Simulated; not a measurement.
# Effective band structure of SrAl2Si2 with a Al vacancy, part 3 of 3

Wanted: the spectral function A(k,E) of SrAl2Si2 with a Al vacancy along the parent's path.

DFT, LDA, plane-wave PAW, default files, scalar-relativistic.

So far. Step 2 (The host crystal): The DOS rests on a finite mesh, so a small value at the Fermi level is uncertain. At the Fermi level the DOS is 0.69 states/eV a cell.

## (4) Effective bands (continued)

States with weight above 0.08 nearest the zero at Γ of the zone, within the window kept, -8.9 to 3.8 eV (levels that the program groups as degenerate share a row):

```
E (eV)  weight, total
 -0.81           0.72
 -0.69           0.17
 -0.30           0.14
 -0.26           0.32
 -0.15           0.27
  0.12           0.38
  0.44           0.43
  0.63           0.13
  0.74           0.24
  0.83           0.61
```

States with weight above 0.08 nearest the zero at M of the zone, within the window kept, -8.9 to 3.8 eV (levels that the program groups as degenerate share a row):

```
E (eV)  weight, total
 -1.98           0.49
 -1.87           0.27
 -1.79           0.70
 -1.52           0.63
 -0.93           0.53
 -0.69           0.26
 -0.26           0.19
 -0.15           0.10
  0.12           0.52
  0.44           0.32
```

States with weight above 0.08 nearest the zero at A of the zone, within the window kept, -8.9 to 3.8 eV (levels that the program groups as degenerate share a row):

```
E (eV)  weight, total
 -0.82           0.34
 -0.62           0.48
 -0.35           0.24
 -0.31           0.55
 -0.27           0.62
  0.17           0.17
  0.18           0.27
  0.34           0.73
  0.47           0.59
  0.66           0.12
```

The largest force component on a free atom is 0.021 eV/Å, so the atoms are at rest for these settings too. At the Fermi level the DOS is 5.21 states/eV a cell, and on the broadened curves Si 3p holds 78 % of the total there.

## (5) Other settings

This step: DFT, LDA, plane-wave PAW, default files, scalar-relativistic; changed: kpoints.mp_grid.grid = [4, 4, 4], scf.convergence.dr2_threshold = 1e-11.

Other settings are tried.

File input.yaml:

```yaml
crystal:
  lattice:
    - [4.1903851104, -7.2579599144, 0.0]
    - [-4.1903851104, -7.2579599144, 0.0]
    - [-2.0951925552, 3.6289799572, -7.43921561]
  atoms:
    - { symbol: Sr, position: [0.500614378, 0.5005750146, 0.0008032188] }
    - { symbol: Sr, position: [-0.0003861739, 0.5005750146, 0.0008032188] }
    - { symbol: Sr, position: [0.5021195712, -0.0016001155, 0.0026390268] }
    - { symbol: Sr, position: [0.0016115268, -0.000333697, 0.0028893566] }
    - { symbol: Si, position: [0.1915390016, 0.3363710182, 0.7194490214] }
    - { symbol: Si, position: [0.6948087199, 0.3332300629, 0.7228475027] }
    - { symbol: Si, position: [0.1914577588, 0.8324844113, 0.7192831956] }
    - { symbol: Si, position: [0.6953410255, 0.8324844113, 0.7192831956] }
    - { symbol: Si, position: [0.3038644005, 0.166130756, 0.2754486969] }
    - { symbol: Si, position: [0.8054535404, 0.166130756, 0.2754486969] }
    - { symbol: Si, position: [0.3045904735, 0.6673481334, 0.2765290803] }
    - { symbol: Si, position: [0.8080507481, 0.6665315441, 0.2826330404] }
    - { symbol: Al, position: [0.021565018, 0.3357201023, 0.3788501384] }
    - { symbol: Al, position: [0.5193070165, 0.3332843163, 0.3718983493] }
    - { symbol: Al, position: [0.0217609705, 0.8319137332, 0.3790487823] }
    - { symbol: Al, position: [0.5253740785, 0.8319137332, 0.3790487823] }
    - { symbol: Al, position: [0.4777880133, 0.1666509129, 0.6228464318] }
    - { symbol: Al, position: [0.9784075056, 0.1666509129, 0.6228464318] }
    - { symbol: Al, position: [0.4780179752, 0.6672723133, 0.6233082636] }
kpoints:
  mp_grid: { grid: [4, 4, 4] }
scf:
  occupations: { method: fermi_dirac, width: 0.05 }
  n_extra_bands: 23
  convergence: { dr2_threshold: 1.0e-11 }
hamiltonian:
  xc: lda
  pseudopotentials: { kind: paw }
output:
  forces: true
  stress: true
  eigenstates:
    kpoints:
      - [0.0, 0.0, 0.0]
      - [0.0, -0.25, 0.0]
      - [0.0, -0.5, 0.0]
      - [0.0, 0.25, 0.0]
      - [-0.333333, -0.166666, 0.1666665]
      - [0.333334, -0.333332, 0.333333]
      # [... 8 more points ...]
      - [-0.333333, -0.166666, -0.3333335]
      - [0.333334, -0.333332, -0.166667]
    e_range: [-9.0, 4.0]
    unfold: { supercell_matrix: [[0, -2, 0], [-2, -2, 0], [0, 1, -1]] }
```

The run is started by

```console
> dft run input.yaml --threads 4 --pin off --max-ram 12288MiB --backend cpu --events-out ev --progress --plain --runs-dir out
```

Run time: 28 s. Hardware: 4 threads of Intel Xeon Platinum 8488C (Sapphire Rapids), shared host; peak memory 1.3 GiB; 1.8 min of CPU time.

Residual by cycle:

cycle, log10 residual and a bar from the least value:
```
        1       -0.8 ##############################
        2       -1.2 #############################
        3       -2.4 #########################
        4       -3.3 #######################
        5       -4.4 ####################
        6       -5.5 #################
        7       -6.6 ##############
        8       -7.6 ###########
        9       -8.7 ########
       10       -9.7 ######
       11      -10.7 ###
       12      -11.8
```

The run finished with changed settings (kpoints.mp_grid.grid = [4, 4, 4] and scf.convergence.dr2_threshold = 1e-11); it serves as a test.

Side by side:

```
                    quantity   this run  sound run  difference
            free energy (eV)  -22240.44  -22240.47      0.0323
energy at zero smearing (eV)  -22240.41  -22240.45      0.0371
       smearing term TS (eV)   0.053463   0.043839     0.00962
           Fermi energy (eV)     5.9983     6.0276     -0.0293
      gap by band count (eV)   -0.72076   -0.72420     0.00343
              pressure (GPa)    -2.9260    -2.9488      0.0228
```

## (6) Results

```json
{
  "least gap of the main run, on its meshes and path": "under 0.05 eV or none",
  "weight of the stored levels near the edges (6 eV each way at most) held by levels of under half a state": "50 %, in 26.3 levels a point",
  "strongest listed peak within 13 eV of the zero, at 1486.7 eV": "7.2 eV binding, mostly Si 3s",
  "strongest listed peak within 13 eV of the zero, at 21.2 eV": "0.9 eV binding, mostly Sr 4d*"
}
```

What this shows: In SrAl2Si2 with a Al vacancy, 11 % of the unfolded weight of the stored levels near the edges (6 eV each way at most) lies in levels of weight 0.8 or more, which follow one band of the small cell, and 50 % in levels under 0.5 (counting the strongest levels, 40 or so a point); close or degenerate levels can share a band's weight without a visible splitting, and the cell has no clear gap on its mesh. At 21.2 eV the valence spectrum has its highest listed peaks within 10.8 eV at 0.9 eV (Sr 4d*), 1.9 eV (mixed, Si 3p leading), 3.9 eV (mixed, Si 3p leading) and 7.2 eV (Si 3s). At 1486.7 eV the valence spectrum has its highest listed peaks within 13 eV at 1.0 eV (mixed, Si 3p leading), 1.9 eV (mixed, Si 3p leading), 4.0 eV (mixed, Si 3s leading) and 7.2 eV (Si 3s), and the deeper Sr 4p line at 17.1 eV is higher still (without the spin–orbit splitting that a measurement shows). The shell named is the one with most of the intensity, cross sections included, not always the one with most states there. The structure comes from a computed Materials Project entry, not from a measurement. Point labels of the unfolded spectra are those of the small cell's ideal zone; band tables of other cells use their own zones, and a strained cell shifts the points a little. One cell of 19 atoms and one direction of each star were sampled; over many such cells the split levels would merge into broadened bands.

[Logs are printed without paths, hosts, clocks, repeated set-up lines and the standing remarks that a program may print on its own settings, such as how far it seeks lower states.]

[Hosts, paths, dates, database ids (printed as entryN), source tags and the programs' standing remarks are cut or masked in the printed files.]

[Maps of the electrostatic potential energy from the program leave out the sawtooth potential of an applied field or a dipole correction, so their vacuum need not be flat; work functions include it.]
